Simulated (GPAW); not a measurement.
# Core-hole calculation of the O K edge in CdO (Monteponite, Fm-3m), part 3 of 3

Aim: the dependence of the O K near-edge features of CdO (Monteponite, Fm-3m) on volume.

GPAW 26.7.0; X-ray absorption from dipole matrix elements to empty bands, plane-wave PAW LDA.

So far. Step 4 (Spectrum with XCH, O atom 2): The total-energy difference is 533.56 eV. One term is added: -8.83 eV, since the hole is spin-paired here and a spin-polarised one costs that much less in the free atom (computed apart). The photon energy is then 524.73 eV. The functional leaves an error in such absolute values: in the free atom LDA prices this hole 4.1 eV below PBE (computed apart), and PBE is itself good to a few eV. Step 6 (Spectrum with XCH, O atom 2): The scaled spectrum changes by 6 % r.m.s.

### Step 8. Spectrum with XCH, O atom 2

Shorter bonds are expected to push antibonding states and scattering resonances up, and longer ones down; the cell is scaled to test that.

Changed against the first core-hole run: volume scale from 1 to 1.06.

The input, xas.py:

```python
import numpy as np
from ase import Atoms
from ase.parallel import parprint, paropen
from gpaw import GPAW, PW, FermiDirac, Mixer, MixerDif, setup_paths
from gpaw.test import gen
setup_paths.insert(0, '.')
gen('O', name='fch1s', xcname='LDA', corehole=(1, 0, 1), write_xml=True)
from gpaw.mpi import world
world.barrier()

atoms = Atoms('Cd6O6',
    cell=[[2.39558033, 4.79116065, 2.39558033],
     [4.79116065, -2.39558033, -2.39558033],
     [-2.39558033, 4.79116065, -2.39558033]],
    scaled_positions=[[0, 0, 0],
     [0.5, 0.33333333, 0.16666667],
     [0, 0.66666667, 0.33333333],
     [0, 0.33333333, 0.66666667],
     [0.5, 0.66666667, 0.83333333],
     [0.5, 0, 0.5],
     [0.75, 0, 0.75],
     [0.25, 0.33333333, 0.91666667],
     [0.75, 0.66666667, 0.08333333],
     [0.75, 0.33333333, 0.41666667],
     [0.25, 0.66666667, 0.58333333],
     [0.25, 0, 0.25]],
    pbc=True)
atoms.calc = calc = GPAW(legacy_gpaw=True, mode=PW(500), xc='LDA', setups={6: 'fch1s'},
    kpts={'size': (3, 4, 4), 'gamma': True}, occupations=FermiDirac(0.1),
    charge=-1, mixer=Mixer(0.1, 5, 50), maxiter=150,
    convergence={'density': 0.0001}, txt='scf.txt')
energy = atoms.get_potential_energy() + calc.get_reference_energy()
ef = calc.get_fermi_level()
out = dict(energy=energy, fermi=ef, forces=atoms.get_forces().tolist())
parprint(f'all-electron energy {energy:.4f} eV, Fermi level {ef:.4f} eV')
ev = np.array([[calc.get_eigenvalues(k, s) for k in range(len(calc.get_ibz_k_points()))] for s in range(calc.get_number_of_spins())])
out['homo'], out['lumo'], out['counts'] = ev[ev < ef].max(), ev[ev > ef].min(), sorted(set((ev < ef).sum((0, 2)).tolist()))
out['filled'] = (ev[:, 0] < ef).sum(1).tolist()

from ase.units import Ha
from gpaw.xas import dipole_matrix_elements
nb = int(calc.get_number_of_electrons() / 2) + 101
top, nb = nb, nb + 8 + nb // 12
nscf = calc.fixed_density(kpts={'size': (4, 4, 4), 'gamma': True}, nbands=nb,
    convergence={'bands': top, 'eigenstates': 1e-5}, maxiter=60, txt='nscf.txt')
cell = atoms.cell.array
ops = [cell.T @ U.T @ np.linalg.inv(cell.T) for U in nscf.wfs.kd.symmetry.op_scc]
E = np.arange(-6, 34, 0.1)
fwhm = np.interp(E, [4, 25], [0.9, 3.5])
Y, X, zero, highest = 0, 0, 1e9, 1e9
for spin in range(nscf.get_number_of_spins()):
    wfs = nscf.wfs
    A = dipole_matrix_elements(wfs.setups[6])
    eps = np.zeros((wfs.kd.nibzkpts, nb))
    d = np.zeros((3, A.shape[1], wfs.kd.nibzkpts, nb), complex)
    for kpt in wfs.kpt_u:
        if kpt.s == spin and 6 in kpt.P_ani:
            eps[kpt.k] = kpt.eps_n * Ha
            d[:, :, kpt.k] = (kpt.weight * wfs.nspins / 2) ** 0.5 * np.inner(A, kpt.P_ani[6])
    world.sum(eps)
    world.sum(d)
    T = np.einsum('amkn,bmkn->abkn', d, d.conj()).real
    T = sum(np.einsum('ai,ijkn,bj->abkn', R, T, R) for R in ops) / len(ops)
    empty = eps > ef
    zero, highest = min(zero, eps[empty].min()), min(highest, eps[:, top - 1].min())
    lines = [(eps, T, empty)] if spin == 0 else lines + [(eps, T, empty)]
for eps, T, empty in lines:
    f = np.einsum('aakn->akn', T).reshape(3, -1)
    x = eps.ravel() - zero
    w = np.interp(x, E, fwhm) / 2.35482
    g = np.exp(-0.5 * ((E[:, None] - x) / w) ** 2) / (w * (2 * np.pi) ** 0.5)
    Y = Y + (f * empty.ravel()) @ g.T
    X = X + (f * ~empty.ravel()) @ g.T
out.update(E=E.round(2).tolist(), xas=Y.tolist(), xes=X.tolist(), zero=zero, valid=highest - zero, nk=len(eps), nb=nb)
for i in range(0, len(E), 10):
    parprint(f'{E[i]:7.2f}', *(f'{v:10.3e}' for v in Y[:, i]))
import json
with paropen('out.json', 'w') as f:
    json.dump(out, f)
```

The run is started by

```
$ OMP_NUM_THREADS=1 mpirun -n 2 gpaw python xas.py
```

Numbers of over 12 decimals in the logs are rounded to 6 here.

Log:

```text
Input parameters:
  charge: -1
  convergence: {density: 0.0001}
  kpts: {gamma: True,
         size: (3, 4, 4)}
  maxiter: 150
  mixer: {backend: pulay,
          beta: 0.1,
          method: separate,
          nmaxold: 5,
          weight: 50}
  mode: {ecut: 500.0,
         name: pw}
  occupations: {fixmagmom: False,
                name: fermi-dirac,
                width: 0.1}
  setups: {6: fch1s}

Initialize ...

[...]
*p    :    -0.067100
*d    :     0.000000
--------------------------------

Diagonalizing with gridspacing h=0.050

state   all-electron     PAW
-------------------------------
2s:      -1.594915    -1.596334
2p:      -1.067100    -1.073375
*d:                   -0.060686
*f:                   -0.013559
-------------------------------
all-electron energy -923905.4641 eV, Fermi level 7.4950 eV
[...]
32.00  5.269e-05  5.340e-05  5.269e-05
  33.00  3.835e-05  3.866e-05  3.835e-05
[key lines of the parts left out:]
Converged after 17 iterations.
Dipole moment: (-0.003733, 0.493519, -0.003733) |e|*Ang
Free energy:    -72.904985
Fermi level: 7.49500
```

Elapsed: 6.4 min, on 2 MPI ranks of Arm Neoverse V1, shared host; peak memory 0.67 GiB; 13 min of CPU time.

```
E (eV)  first run  this run
  -2.0       0.00      0.00
  -1.0       0.00      0.00
   0.0       0.36      0.38
   1.0       1.43      1.47
   2.0       2.38      2.37
   3.0       1.88      1.71
   4.0       2.02      1.72
   5.0       2.02      1.96
   6.0       1.92      1.88
   7.0       1.10      1.06
   8.0       0.63      0.70
   9.0       0.90      1.00
  10.0       0.96      0.82
  11.0       0.50      0.39
  12.0       0.31      0.28
  13.0       0.31      0.28
  14.0       0.29      0.26
  15.0       0.26      0.26
  16.0       0.32      0.35
  17.0       0.44      0.51
  18.0       0.61      0.73
  19.0       0.89      1.14
  20.0       1.40      1.76
  21.0       2.01      2.20
  22.0       2.25      2.06
  23.0       1.94      1.53
  24.0       1.39      1.03
  25.0       0.93      0.72
  26.0       0.64      0.55
  27.0       0.50      0.54
  28.0       0.53      0.69
  29.0       0.72      0.93
  30.0       0.99      1.11
  31.0       1.17      1.10
```

The scaled spectrum changes by 12 % r.m.s. The highest intensity below 16 eV goes from 2.1 eV (2.38) to 2.2 eV (2.39).

The photon energy of the zero moves by -0.27 eV.

### Step 9. Reference energy of the supercell

The cell changes for the next run, so it gets a reference energy of its own.

The cell differs from the one that the last finished run ended in (a 5.868 → 5.923 Å, b 5.868 → 5.923 Å, c 5.868 → 5.923 Å).

The input, scf.py:

```python
import numpy as np
from ase import Atoms
from ase.parallel import parprint, paropen
from gpaw import GPAW, PW, FermiDirac, Mixer, MixerDif, setup_paths
from gpaw.test import gen
setup_paths.insert(0, '.')
gen('O', name='nch1s', xcname='LDA', corehole=(1, 0, 0), write_xml=True)
from gpaw.mpi import world
world.barrier()

atoms = Atoms('Cd6O6',
    cell=[[2.41797023, 4.83594045, 2.41797023],
     [4.83594045, -2.41797023, -2.41797023],
     [-2.41797023, 4.83594045, -2.41797023]],
    scaled_positions=[[0, 0, 0],
     [0.5, 0.33333333, 0.16666667],
     [0, 0.66666667, 0.33333333],
     [0, 0.33333333, 0.66666667],
     [0.5, 0.66666667, 0.83333333],
     [0.5, 0, 0.5],
     [0.75, 0, 0.75],
     [0.25, 0.33333333, 0.91666667],
     [0.75, 0.66666667, 0.08333333],
     [0.75, 0.33333333, 0.41666667],
     [0.25, 0.66666667, 0.58333333],
     [0.25, 0, 0.25]],
    pbc=True)
atoms.calc = calc = GPAW(legacy_gpaw=True, mode=PW(500), xc='LDA', setups={6: 'nch1s'},
    kpts={'size': (3, 4, 4), 'gamma': True}, occupations=FermiDirac(0.1),
    charge=0, mixer=Mixer(0.1, 5, 50), maxiter=150,
    convergence={'density': 0.0001}, txt='scf.txt')
energy = atoms.get_potential_energy() + calc.get_reference_energy()
ef = calc.get_fermi_level()
out = dict(energy=energy, fermi=ef, forces=atoms.get_forces().tolist())
parprint(f'all-electron energy {energy:.4f} eV, Fermi level {ef:.4f} eV')
ev = np.array([[calc.get_eigenvalues(k, s) for k in range(len(calc.get_ibz_k_points()))] for s in range(calc.get_number_of_spins())])
out['homo'], out['lumo'], out['counts'] = ev[ev < ef].max(), ev[ev > ef].min(), sorted(set((ev < ef).sum((0, 2)).tolist()))
out['filled'] = (ev[:, 0] < ef).sum(1).tolist()
import json
with paropen('out.json', 'w') as f:
    json.dump(out, f)
```

The run is started by

```
$ OMP_NUM_THREADS=1 mpirun -n 2 gpaw python scf.py
```

Log:

```text
Input parameters:
  convergence: {density: 0.0001}
  kpts: {gamma: True,
         size: (3, 4, 4)}
  maxiter: 150
  mixer: {backend: pulay,
          beta: 0.1,
          method: separate,
          nmaxold: 5,
          weight: 50}
  mode: {ecut: 500.0,
         name: pw}
  occupations: {fixmagmom: False,
                name: fermi-dirac,
                width: 0.1}
  setups: {6: nch1s}

Initialize ...

[...]
2s(2) :    -0.872866     1.079797
*s    :     0.127134
2p(4) :    -0.337925     0.876472
*p    :     0.662075
*d    :     0.000000
--------------------------------

Diagonalizing with gridspacing h=0.050

state   all-electron     PAW
-------------------------------
2s:      -0.872866    -0.873954
2p:      -0.337925    -0.341740
*d:                    0.050276
*f:                    0.077289
-------------------------------
all-electron energy -924438.3490 eV, Fermi level 5.1654 eV
[key lines of the parts left out:]
Converged after 12 iterations.
Dipole moment: (0.000006, -0.000012, 0.000006) |e|*Ang
Free energy:    -55.111468
Fermi level: 5.16537
```

It took 75 s on 2 MPI ranks; peak memory 0.35 GiB; 2.5 min of CPU time.

Reference energy: -924438.349 eV with the cores included.

### Step 10. Spectrum with XCH, O atom 2

Shorter bonds are expected to push antibonding states and scattering resonances up, and longer ones down; the cell is scaled to test that.

Changed against the first core-hole run: volume scale from 1 to 1.09.

Changes to xas.py since step 8:

```diff
@@ -11,5 +11,5 @@
 atoms = Atoms('Cd6O6',
-    cell=[[2.39558033, 4.79116065, 2.39558033],
-     [4.79116065, -2.39558033, -2.39558033],
-     [-2.39558033, 4.79116065, -2.39558033]],
+    cell=[[2.41797023, 4.83594045, 2.41797023],
+     [4.83594045, -2.41797023, -2.41797023],
+     [-2.41797023, 4.83594045, -2.41797023]],
     scaled_positions=[[0, 0, 0],
@@ -41,3 +41,3 @@
 from gpaw.xas import dipole_matrix_elements
-nb = int(calc.get_number_of_electrons() / 2) + 101
+nb = int(calc.get_number_of_electrons() / 2) + 104
 top, nb = nb, nb + 8 + nb // 12
```

The run is started by

```
$ OMP_NUM_THREADS=1 mpirun -n 2 gpaw python xas.py
```

Log:

```text
Input parameters:
  charge: -1
  convergence: {density: 0.0001}
  kpts: {gamma: True,
         size: (3, 4, 4)}
  maxiter: 150
  mixer: {backend: pulay,
          beta: 0.1,
          method: separate,
          nmaxold: 5,
          weight: 50}
  mode: {ecut: 500.0,
         name: pw}
  occupations: {fixmagmom: False,
                name: fermi-dirac,
                width: 0.1}
  setups: {6: fch1s}

Initialize ...

[...]
*p    :    -0.067100
*d    :     0.000000
--------------------------------

Diagonalizing with gridspacing h=0.050

state   all-electron     PAW
-------------------------------
2s:      -1.594915    -1.596334
2p:      -1.067100    -1.073375
*d:                   -0.060686
*f:                   -0.013559
-------------------------------
all-electron energy -923905.1819 eV, Fermi level 7.0700 eV
[...]
32.00  4.608e-05  4.658e-05  4.608e-05
  33.00  3.285e-05  3.300e-05  3.285e-05
[key lines of the parts left out:]
Converged after 16 iterations.
Dipole moment: (-0.003071, 0.498226, -0.003071) |e|*Ang
Free energy:    -72.623101
Fermi level: 7.07003
```

It took 6.6 min on 2 MPI ranks; peak memory 0.69 GiB; 13 min of CPU time.

| E (eV) | first run | this run |
| --- | --- | --- |
| -2.0 | 0.00 | 0.00 |
| -1.0 | 0.00 | 0.00 |
| 0.0 | 0.36 | 0.37 |
| 1.0 | 1.43 | 1.49 |
| 2.0 | 2.38 | 2.37 |
| 3.0 | 1.88 | 1.63 |
| 4.0 | 2.02 | 1.56 |
| 5.0 | 2.02 | 1.94 |
| 6.0 | 1.92 | 1.86 |
| 7.0 | 1.10 | 1.04 |
| 8.0 | 0.63 | 0.73 |
| 9.0 | 0.90 | 1.02 |
| 10.0 | 0.96 | 0.74 |
| 11.0 | 0.50 | 0.35 |
| 12.0 | 0.31 | 0.27 |
| 13.0 | 0.31 | 0.27 |
| 14.0 | 0.29 | 0.25 |
| 15.0 | 0.26 | 0.27 |
| 16.0 | 0.32 | 0.38 |
| 17.0 | 0.44 | 0.55 |
| 18.0 | 0.61 | 0.80 |
| 19.0 | 0.89 | 1.28 |
| 20.0 | 1.40 | 1.91 |
| 21.0 | 2.01 | 2.20 |
| 22.0 | 2.25 | 1.89 |
| 23.0 | 1.94 | 1.33 |
| 24.0 | 1.39 | 0.90 |
| 25.0 | 0.93 | 0.65 |
| 26.0 | 0.64 | 0.54 |
| 27.0 | 0.50 | 0.58 |
| 28.0 | 0.53 | 0.77 |
| 29.0 | 0.72 | 1.00 |
| 30.0 | 0.99 | 1.10 |
| 31.0 | 1.17 | 1.01 |

Against the first run the r.m.s. difference is 18 %. The highest intensity below 16 eV goes from 2.1 eV (2.38) to 2.2 eV (2.39).

The photon energy of the zero moves by -0.39 eV.

### Step 11. The volumes side by side

```csv
volume,nearest distance (Å),shift of the zero (eV),maximum 1 (eV above own zero),maximum 2 (eV above own zero),maximum 3 (eV above own zero)
1,2.349,+0.00,2.1,5.4,21.9
1.03,2.373,-0.14,2.1,5.4,21.6
1.06,2.396,-0.27,2.2,5.4,21.3
1.09,2.418,-0.39,2.2,5.4,21.0
```

The curves, each shifted by its zero's change so that they share one photon-energy axis, counted from the zero at V × 1:

```
E (eV)  V × 1  V × 1.03  V × 1.06  V × 1.09
  -2.0   0.00      0.00      0.00      0.00
  -1.0   0.00      0.01      0.02      0.04
   0.0   0.36      0.50      0.65      0.77
   1.0   1.43      1.66      1.87      2.02
   2.0   2.38      2.38      2.38      2.32
   3.0   1.88      1.66      1.51      1.44
   4.0   2.02      1.87      1.68      1.59
   5.0   2.02      2.04      2.05      2.05
   6.0   1.92      1.81      1.69      1.56
   7.0   1.10      0.97      0.88      0.81
   8.0   0.63      0.67      0.75      0.84
   9.0   0.90      1.00      1.03      1.00
  10.0   0.96      0.82      0.68      0.54
  11.0   0.50      0.40      0.34      0.29
  12.0   0.31      0.29      0.28      0.27
  13.0   0.31      0.30      0.28      0.26
  14.0   0.29      0.27      0.25      0.25
  15.0   0.26      0.27      0.28      0.30
  16.0   0.32      0.35      0.39      0.44
  17.0   0.44      0.50      0.56      0.63
  18.0   0.61      0.70      0.81      0.96
  19.0   0.89      1.07      1.29      1.53
  20.0   1.40      1.68      1.92      2.09
  21.0   2.01      2.18      2.22      2.14
  22.0   2.25      2.15      1.94      1.67
  23.0   1.94      1.66      1.38      1.14
  24.0   1.39      1.13      0.93      0.79
  25.0   0.93      0.77      0.66      0.59
  26.0   0.64      0.56      0.53      0.54
  27.0   0.50      0.51      0.56      0.65
  28.0   0.53      0.63      0.75      0.87
  29.0   0.72      0.87      0.99      1.06
  30.0   0.99      1.09      1.13      1.09
  31.0   1.17      1.16      1.07      0.94
```

### Step 12. Outcome

| Property | Result |
| --- | --- |
| absorber and edge | O K, atom 2 of the ground-state input (counted from 1) |
| surroundings | 6 Cd at 2.35 Å (octahedral, site symmetry m-3m) |
| highest intensity below 16 eV | 2.1 eV above the zero, height 2.38 |
| photon energy of the zero, with the added terms | 524.7 eV (raw 533.6 eV; LDA puts this hole about 4 eV below PBE, itself good to a few eV) |

What this shows: From V × 1 to V × 1.09 the nearest distance grows by 0.068 Å and the zero moves by -0.39 eV. Above their own zero, the maxima move from 2.1 to 2.2 eV, from 5.4 to 5.4 eV and from 21.9 to 21.0 eV. The one highest in energy moves most, in the direction that the rule ΔE·R² ≈ constant for scattering resonances gives. The O K edge of atom 2, with 6 Cd at 2.35 Å (octahedral, site symmetry m-3m), has its highest intensity of the first 16 eV at 2.1 eV above the zero, near 527 eV in photon energy (LDA puts this hole about 4 eV below PBE, itself good to a few eV), 2.4 times the mean level of the first 20 eV (Gaussian full width 0.9 eV up to 4 eV, rising linearly to 3.5 eV at 25 eV). The unit cell's mesh shows no gap over 0.35 eV. That is right for a metallic compound; for a small-gap or correlated insulator it would be the fault of the functional or of the assumed magnetic order, and the hole would be screened too well. The holes are only 5.8 Å apart, so the shape is probably not converged with cell size; no larger cell was run here. The mesh is coarse (0.33 Å⁻¹ between points), so small maxima may be mesh ripples. Lifetime broadening is put in by hand, and intensities beyond about 20 eV depend on it and on the partial waves. The structure is a published determination, not relaxed.

[Banner, clock and machine lines of the logs are left out without a mark of their own.]

[Logs are printed without paths, hosts, clocks, repeated set-up lines and the standing remarks that a program may print on its own settings, such as how far it seeks lower states.]

[Hosts, paths, dates, database ids (printed as entryN), source tags and the programs' standing remarks are cut or masked in the printed files.]

[Lists of maxima count a maximum above −3 eV only where it reaches 4 % of the highest in the window and stands out from its surroundings by 2 % of it (1.5 % where it reaches 55 %); shoulders and weaker maxima are passed over, and of the rest the first, up to two pre-edge ones and the few strongest are named.]
